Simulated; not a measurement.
# The valence band of BN as photoemission sees it, part 3 of 4

Wanted: projected DOS of BN, weighted into photoemission and X-ray emission spectra, at several levels of theory.

From the literature, measured:
- Band energy, TA(T) phonon-assisted indirect exciton emission line: 5.89 eV (photoluminescence; HPHT-grown crystal; 8 K; phonon-assisted exciton emission line, not the gap; lies below the indirect exciton by a phonon energy). “Spontaneous emission of color centers at 4eV in hexagonal boron nitride under hydrostatic pressure”, 2019, arxiv:1905.07985.
- Band energy, S4 emission line, indirect exciton with LO phonon emission at T point: 5.76 eV (photoluminescence, 6.22 eV excitation; as-exfoliated hBN crystal; 10 K; Phonon-assisted exciton emission line, below the indirect exciton (~5.96 eV) by an LO phonon energy; not the gap; assignment from literature). “Deep-ultraviolet electroluminescence and photocurrent generation in graphene/hBN/graphene heterostructures”, 2021, pmc:8654827.

unnamed code; DFT, PBE, plane-wave PAW, default files, scalar-relativistic (the session's first sound run).

So far, gap on the k-mesh (eV): step 2 (self-consistent run, DOS and bands, PBE) 4.29; step 3 (with LDA) 4.10; step 4 (a hybrid functional, HSE06) 5.61.

The database entry behind the starting cell differs from later determinations by our own check (about 0.3 % short, minor phase), so it need not match the best structure at ambient conditions.

**5. With RPBE**

This step: DFT, RPBE, plane-wave PAW, default files, scalar-relativistic (unnamed code).

The run is repeated with RPBE on the same cell, to see how much the levels hang on the functional.

input.yaml reads:

```yaml
crystal:
  lattice:
    - [2.49824, 0.0, 0.0]
    - [-1.24912, 2.1635393048, 0.0]
    - [0.0, 0.0, 6.6357]
  atoms:
    - { symbol: "N", position: [0.6666666667, 0.3333333333, 0.25] }
    - { symbol: "N", position: [0.3333333333, 0.6666666667, 0.75] }
    - { symbol: B, position: [0.6666666667, 0.3333333333, 0.75] }
    - { symbol: B, position: [0.3333333333, 0.6666666667, 0.25] }
kpoints:
  mp_grid: { grid: [12, 12, 4] }
  band_path:
    path:
      - [[0.0, 0.0, 0.0], [0.5, 0.0, 0.0], [0.333333, 0.333333, 0.0], [0.0, 0.0, 0.0], [0.0, 0.0, 0.5], [0.5, 0.0, 0.5], [0.333333, 0.333333, 0.5], [0.0, 0.0, 0.5]]
      - [[0.5, 0.0, 0.5], [0.5, 0.0, 0.0]]
      - [[0.333333, 0.333333, 0.5], [0.333333, 0.333333, 0.0]]
    npoints: 10
scf:
  occupations: { method: fermi_dirac, width: 0.02 }
  n_extra_bands: 12
hamiltonian:
  xc: rpbe
  pseudopotentials: { kind: paw }
output:
  forces: true
  stress: true
  dos:
    projected: true
    de: 0.05
    e_range: [-36, 12]
    nscf_kmesh: { grid: [24, 24, 8] }
  fatbands: true
```

Started as:

```
$ dft run input.yaml --threads 2 --pin off --max-ram 4096MiB --backend cpu --events-out ev --progress --plain --runs-dir out
```

Numbers of over 12 decimals in the logs are rounded to 6 here.

Log:

```text
[...]
Crystal: 4 atoms, lattice volume = 35.866 Å³
Basis set: ecut = 420 eV, 689 PW (Γ), exchange–correlation on 36×36×90 points (8 copies of the dense FFT grid, shifted against one another)
Bands: 20, of which v1, the nominal top of the filled ones, is band 8 counted from 1 (7 counted from 0)
Symmetry: 24 space group operations
[...]
k-points: 57 of 576
[...]
SCF iter   1: F=—  HF=-1089.966898 eV  |F-HF|=—  |Δ(HF+E_count)|=         —  Δρ=3.27e-3  dr2=1.86e-3  ethr=1.77e-3  ⟨swp⟩=5.7  Hψ=5354  notcnv=0  defer=105
[...]
SCF iter   6: F=-1089.969626 eV  HF=-1089.969626 eV  |F-HF|=1.33e-9  |Δ(HF+E_count)|=   2.29e-7  Δρ=1.90e-6  dr2=4.20e-10  ethr=5.27e-10  ⟨swp⟩=6.3  Hψ=5141  notcnv=0
SCF 1 converged in 6 iterations: F = -1089.969626 eV  dr2 = 4.20e-10
[...]
SCF converged after 6 iterations
Free energy (F): -1089.969626 eV
[...]
Internal energy: -1089.969626 eV  (E = F + TS)
E sigma→0 (E₀):  -1089.969626 eV
Fermi energy:    7.137686 eV
[...]
--- Stress (GPa, compression-positive) ---
       10.957605      -0.000000       0.000000
        0.000000      10.957605       0.000000
        0.000000       0.000000       5.106255
  P = ⅓ Tr σ = 9.0072 GPa (90.072 kbar)
--- Band table (eV; the first three rows and the last of 57) ---
  k-point 0: bands = [... 4 lower, 3.6166, 3.6166, 3.6534, 3.6534, 10.4536, 15.4922, 16.6062, 16.6062, ... 8 higher]
  k-point 1: bands = [... 4 lower, 3.6221, 3.6221, 3.6477, 3.6477, 11.1417, 14.5842, 16.6237, 16.6237, ... 8 higher]
  k-point 2: bands = [... 4 lower, 3.6346, 3.6346, 3.6346, 3.6346, 12.7909, 12.7909, 16.6656, 16.6656, ... 8 higher]
  k-point 56: bands = [... 4 lower, -2.2667, -2.2667, 4.9204, 4.9204, 9.6601, 9.6601, 17.2427, 17.2427, ... 8 higher]
```

Elapsed: 11 s, on 2 threads of AMD EPYC 7R43, shared host; peak memory 0.39 GiB; 21 s of CPU time.

This step gave:

```
free energy                                    : -1089.9696 eV
Fermi energy                                   : 7.138 eV
pressure                                       : 9.007 GPa
gap on the k-mesh                              : 4.407 eV
share of occupied states in no projected shell : 0.005 of the occupied states in the window
gap on the path                                : 4.367 eV
least direct gap on the path                   : 4.740 eV
valence top on path                            : 0.0398 eV
```

Electronic bands along the path, in eV, zero at the valence-band maximum; v1 is the highest filled band, c1 the lowest empty one:

| point | v4 | v3 | v2 | v1 | c1 | c2 |
| --- | --- | --- | --- | --- | --- | --- |
| Γ | -1.30 | -1.30 | -1.27 | -1.27 | 5.53 | 10.57 |
| halfway | -4.55 | -2.95 | -2.89 | -2.67 | 7.36 | 8.96 |
| M | -4.14 | -4.08 | -1.42 | -0.44 | 4.41 | 5.73 |
| halfway | -5.51 | -5.43 | -0.99 | -0.17 | 4.63 | 5.55 |
| K | -7.18 | -7.18 | -0.07 | -0.07 | 4.95 | 4.95 |
| halfway | -4.03 | -3.92 | -3.87 | -2.23 | 8.05 | 8.55 |
| Γ | -1.30 | -1.30 | -1.27 | -1.27 | 5.53 | 10.57 |
| halfway | -1.30 | -1.30 | -1.27 | -1.27 | 6.22 | 9.66 |
| A | -1.29 | -1.29 | -1.29 | -1.29 | 7.87 | 7.87 |
| halfway | -3.68 | -3.68 | -2.92 | -2.92 | 8.40 | 8.40 |
| L | -4.11 | -4.11 | -0.91 | -0.91 | 4.86 | 4.86 |
| halfway | -5.47 | -5.47 | -0.54 | -0.54 | 4.90 | 4.90 |
| H | -7.19 | -7.19 | 0.00 | 0.00 | 4.74 | 4.74 |
| halfway | -3.90 | -3.90 | -3.19 | -3.19 | 8.14 | 8.14 |
| A | -1.29 | -1.29 | -1.29 | -1.29 | 7.87 | 7.87 |
| jump to L | -4.11 | -4.11 | -0.91 | -0.91 | 4.86 | 4.86 |
| halfway | -4.13 | -4.09 | -1.27 | -0.57 | 4.49 | 5.43 |
| M | -4.14 | -4.08 | -1.42 | -0.44 | 4.41 | 5.73 |
| jump to H | -7.19 | -7.19 | 0.00 | 0.00 | 4.74 | 4.74 |
| halfway | -7.18 | -7.18 | -0.04 | -0.04 | 4.84 | 4.84 |
| K | -7.18 | -7.18 | -0.07 | -0.07 | 4.95 | 4.95 |

Of the projections kept (N s, N p, B s, B p, not projected), the largest for each band there; the rest of the weight can lie on other orbitals:

| point | v4 | v3 | v2 | v1 | c1 | c2 |
| --- | --- | --- | --- | --- | --- | --- |
| Γ | N p 0.78 | N p 0.78 | N p 0.78 | N p 0.78 | B s 0.39 | B p 0.51 |
| M | N p 0.66 | N p 0.66 | N p 0.78 | N p 0.94 | B p 0.90 | B p 0.76 |
| K | N p 0.69 | N p 0.69 | N p 0.96 | N p 0.96 | B p 0.97 | B p 0.97 |
| Γ | N p 0.78 | N p 0.78 | N p 0.78 | N p 0.78 | B s 0.39 | B p 0.51 |
| A | N p 0.78 | N p 0.78 | N p 0.78 | N p 0.78 | not projected 0.28 | not projected 0.28 |
| L | N p 0.66 | N p 0.66 | N p 0.86 | N p 0.86 | B p 0.82 | B p 0.82 |

The electronic bands as a text plot (rows in eV, shown from -8.0 to 10.4 only):

```
   10.0 |  ++                ++  +
    9.3 |    +              +     +
    8.5 |                  +         +++              ++++
    7.7 |    +++          ++       ++   +                 +
    7.0 |   +  +         ++ +            +           +
    6.2 | ++    +       ++   ++   +       +         +
    5.4 |+       +++++ ++      +++         +       +        ++
    4.7 |       ++++++++                    +++++++        ++++++
    3.9 |
    3.1 |
    2.4 |
    1.6 |
    0.8 |
    0.1 |          ******                       ***           ***
   -0.7 |       *** ** * *                  ****   *       ***
   -1.5 |**    *****    * *   ********    **        *    ** **
   -2.2 | *** *          * * **      **  *           *  **
   -3.0 |  *****          * **        ***             ***
   -3.8 |**** ****         * ****      * ****         **   ***
   -4.5 |    *   **       * *    **   *      *       * **    *
   -5.3 |  ***     *     * * *     *** *      *     * *  **
   -6.0 |**   *     *   *     *****     *      *   *
   -6.8 |      *     ***  *                     ***  *        ***
   -7.6 |      *      ****               *       * **         ***
         Γ       M    K         Γ  A        L    H        A|LM|HK
```

Side by side:

```
                         quantity  this run  base run  difference
             gap on the path (eV)    4.3672    4.2516       0.116
least direct gap on the path (eV)    4.7398    4.6636      0.0762
           gap on the k-mesh (eV)    4.4070    4.2946       0.112
```

One result that differs is the gap on the path, 4.37 eV against 4.25 eV.

At this level the gap is 4.37 eV on the path.

**6. Another set of PAW files**

This step: DFT, PBE, plane-wave PAW, JTH files, scalar-relativistic (unnamed code).

Other PAW files test how much hangs on the potentials.

input.yaml: that of step 5 with these lines changed.

```diff
@@ -22,4 +22,4 @@
 hamiltonian:
-  xc: rpbe
-  pseudopotentials: { kind: paw }
+  xc: pbe
+  pseudopotentials: { kind: paw, source: jth }
 output:
```

Log:

```text
Warning: <dir> the checks of this N dataset prove no rule for summing its radial tables, as where they were carried onto another mesh than they were made on, and Gregory's rule is taken, under which a leading mesh point left out moves its sums only by what lay on the interval it spanned. That does not make them correct, and they differ from Quantum ESPRESSO's on this file; a re-export a fraction of a mesh step off can move them. hamiltonian.pseudopotentials.radial_quadrature: simpson_from_first_knot sums it by `pw.x`'s rule; on a PAW file no value gives `pw.x`'s numbers. What more to know: hamiltonian.pseudopotentials.radial_quadrature, in the input reference
Warning: <dir> the checks of this B dataset prove no rule for summing its radial tables, as where they were carried onto another mesh than they were made on, and Gregory's rule is taken, under which a leading mesh point left out moves its sums only by what lay on the interval it spanned. That does not make them correct, and they differ from Quantum ESPRESSO's on this file; a re-export a fraction of a mesh step off can move them. hamiltonian.pseudopotentials.radial_quadrature: simpson_from_first_knot sums it by `pw.x`'s rule; on a PAW file no value gives `pw.x`'s numbers. What more to know: hamiltonian.pseudopotentials.radial_quadrature, in the input reference
[...]
Crystal: 4 atoms, lattice volume = 35.866 Å³
Basis set: ecut = 1320 eV, 3933 PW (Γ), exchange–correlation on 60×60×160 points (8 copies of the dense FFT grid, shifted against one another)
Bands: 20, of which v1, the nominal top of the filled ones, is band 8 counted from 1 (7 counted from 0)
Symmetry: 24 space group operations
[...]
k-points: 57 of 576
[...]
SCF iter   1: F=—  HF=-1087.442619 eV  |F-HF|=—  |Δ(HF+E_count)|=         —  Δρ=1.52e-1  dr2=8.06e0  ethr=3.10e-3  ⟨swp⟩=7.1  Hψ=7937  notcnv=0  defer=49
[...]
SCF iter   6: F=-1084.818473 eV  HF=-1084.818473 eV  |F-HF|=2.42e-8  |Δ(HF+E_count)|=   1.19e-6  Δρ=7.61e-6  dr2=8.88e-9  ethr=6.25e-10  ⟨swp⟩=12.6  Hψ=8059  notcnv=0
SCF 1 converged in 6 iterations: F = -1084.818473 eV  dr2 = 8.88e-9
[...]
SCF converged after 6 iterations
Free energy (F): -1084.818473 eV
[...]
Internal energy: -1084.818473 eV  (E = F + TS)
E sigma→0 (E₀):  -1084.818473 eV
Fermi energy:    6.932152 eV
[...]
--- Stress (GPa, compression-positive) ---
        6.235631       0.000000       0.000000
        0.000000       6.235631      -0.000000
        0.000000      -0.000000       3.008379
  P = ⅓ Tr σ = 5.1599 GPa (51.599 kbar)
--- Band table (eV; the first three rows and the last of 57) ---
  k-point 0: bands = [... 4 lower, 3.4653, 3.4653, 3.5022, 3.5022, 10.0521, 15.1262, 16.3852, 16.3852, ... 8 higher]
  k-point 1: bands = [... 4 lower, 3.4707, 3.4707, 3.4968, 3.4968, 10.7541, 14.2323, 16.4028, 16.4028, ... 8 higher]
  k-point 2: bands = [... 4 lower, 3.4837, 3.4837, 3.4837, 3.4837, 12.4274, 12.4274, 16.4459, 16.4459, ... 8 higher]
  k-point 56: bands = [... 4 lower, -2.3852, -2.3852, 4.7786, 4.7786, 9.4265, 9.4265, 16.8231, 16.8231, ... 8 higher]
```

Run time: 52 s. Hardware: 2 threads; peak memory 0.81 GiB.

This step gave:

```
free energy                                    : -1084.8185 eV
Fermi energy                                   : 6.932 eV
pressure                                       : 5.160 GPa
gap on the k-mesh                              : 4.278 eV
share of occupied states in no projected shell : 0.0042 of the occupied states in the window
gap on the path                                : 4.236 eV
least direct gap on the path                   : 4.648 eV
valence top on path                            : 0.0423 eV
```

Electronic bands along the path, in eV, zero at the valence-band maximum; v1 is the highest filled band, c1 the lowest empty one:

```
    point     v4     v3     v2     v1    c1     c2
        Γ  -1.31  -1.31  -1.28  -1.28  5.27  10.35
  halfway  -4.61  -2.96  -2.90  -2.68  7.11   8.83
        M  -4.15  -4.08  -1.45  -0.44  4.28   5.65
  halfway  -5.51  -5.43  -1.01  -0.17  4.52   5.48
        K  -7.16  -7.16  -0.08  -0.08  4.86   4.86
  halfway  -4.08  -3.93  -3.87  -2.23  7.80   8.44
        Γ  -1.31  -1.31  -1.28  -1.28  5.27  10.35
  halfway  -1.31  -1.31  -1.28  -1.28  5.98   9.45
        A  -1.29  -1.29  -1.29  -1.29  7.65   7.65
  halfway  -3.72  -3.72  -2.93  -2.93  8.23   8.23
        L  -4.12  -4.12  -0.92  -0.92  4.75   4.75
  halfway  -5.47  -5.47  -0.55  -0.55  4.80   4.80
        H  -7.16  -7.16   0.00   0.00  4.65   4.65
  halfway  -3.91  -3.91  -3.22  -3.22  8.01   8.01
        A  -1.29  -1.29  -1.29  -1.29  7.65   7.65
jump to L  -4.12  -4.12  -0.92  -0.92  4.75   4.75
  halfway  -4.14  -4.09  -1.29  -0.57  4.37   5.34
        M  -4.15  -4.08  -1.45  -0.44  4.28   5.65
jump to H  -7.16  -7.16   0.00   0.00  4.65   4.65
  halfway  -7.16  -7.16  -0.04  -0.04  4.75   4.75
        K  -7.16  -7.16  -0.08  -0.08  4.86   4.86
```

Of the projections kept (N s, N p, B s, B p, not projected), the largest for each band there; the rest of the weight can lie on other orbitals:

| point | v4 | v3 | v2 | v1 | c1 | c2 |
| --- | --- | --- | --- | --- | --- | --- |
| Γ | N p 0.78 | N p 0.78 | N p 0.79 | N p 0.79 | not projected 0.40 | B p 0.50 |
| M | N p 0.67 | N p 0.68 | N p 0.78 | N p 0.94 | B p 0.90 | B p 0.76 |
| K | N p 0.68 | N p 0.68 | N p 0.96 | N p 0.96 | B p 0.96 | B p 0.96 |
| Γ | N p 0.78 | N p 0.78 | N p 0.79 | N p 0.79 | not projected 0.40 | B p 0.50 |
| A | N p 0.79 | N p 0.79 | N p 0.79 | N p 0.79 | not projected 0.30 | not projected 0.30 |
| L | N p 0.68 | N p 0.68 | N p 0.86 | N p 0.86 | B p 0.82 | B p 0.82 |

The electronic bands as a text plot (rows in eV, shown from -8.0 to 10.3 only):

```
    9.9 | +++                ++  +
    9.1 |    +              +     +
    8.4 |                  +          ++              +++
    7.6 |     ++          ++       +++  +                ++
    6.9 |   ++ +         ++ +            +           +
    6.1 |  +    +       ++   ++   +       +         +
    5.3 |++      +++++ ++      +++         +       +        ++
    4.6 |       ++++++++                    +++++++        ++++++
    3.8 |
    3.1 |
    2.3 |
    1.5 |
    0.8 |
    0.0 |          ******                       ***           ***
   -0.7 |       *** ** * *                  ****   *       ***
   -1.5 |**    *****    * *   ********    **        *    ** **
   -2.3 | *** *          * * **      **  *           *  **
   -3.0 |  *****          * **        ***             ***
   -3.8 |**** ****         * ****      * ****         **   ***
   -4.5 |    *    *       * *    **   *      *       * **
   -5.3 |  ***     *     * * *     *** *      *     * *  **
   -6.1 |**   *     *   *     *****     *      *   *
   -6.8 |      *     ***  *                     ***  *        ***
   -7.6 |      *      ****               *       * **         ***
         Γ       M    K         Γ  A        L    H        A|LM|HK
```

Simulated valence spectra by photon energy, shown to 13 eV, since a deeper line would dwarf them at some energies; the 100 % can be that line's tail at the edge; this run's widths, added to any smearing of the DOS itself: Gaussian 0.45 eV, Lorentzian 0.1 eV plus 0.03 an eV of depth. Table of intensity by binding energy, zero at the valence-band maximum; values in % of the maximum within 13 eV:

```csv
binding energy (eV),150 eV,1253.6 eV,1486.7 eV,5414.7 eV
-1,1.53,1.76,1.73,1.58
0,28.1,20.0,18.4,8.37
1,60.3,42.2,38.7,17.2
2,70.2,52.6,48.8,25.9
3,74.5,62.5,59.1,38.4
4,98.5,88.9,84.9,60.8
5,73.1,84.8,83.3,74.9
6,56.7,80.5,80.5,81.2
7,48.4,79.0,79.9,85.7
8,68.5,99.1,99.2,99.8
9,25.3,38.1,38.2,38.6
10,3.91,9.45,9.82,12.2
11,2.96,10.4,11.0,14.8
12,3.84,16.8,17.9,24.9
```

Spectra as before, but with a recipe of its own (widths, and in some runs the light), which changes peak heights and what is resolved: Gaussian 0.45 eV, Lorentzian 0.1 eV plus 0.03 times the binding energy, unpolarised light, analyser at 54.7°, Fermi edge at 300 K; some photon energies differ too.

The two runs compared:

```csv
quantity,this run,base run,difference
gap on the path (eV),4.2356,4.2516,-0.0160
least direct gap on the path (eV),4.648,4.6636,-0.0156
gap on the k-mesh (eV),4.2779,4.2946,-0.0167
```

The gap on the path, least direct gap on the path and gap on the k-mesh move by 0.02 eV at most against the base run, so this change doesn't matter for them.

(Continued in part 4 of 4.)

[Logs are printed without paths, hosts, clocks, repeated set-up lines and the standing remarks that a program may print on its own settings, such as how far it seeks lower states.]

[Hosts, paths, dates, database ids (printed as entryN), source tags and the programs' standing remarks are cut or masked in the printed files.]

[Maps of the electrostatic potential energy from the unnamed code leave out the sawtooth potential of an applied field or a dipole correction, so their vacuum need not be flat; work functions include it.]

[Peak lists hold at most the 14 tallest peaks of each spectrum; further lines can be left out.]
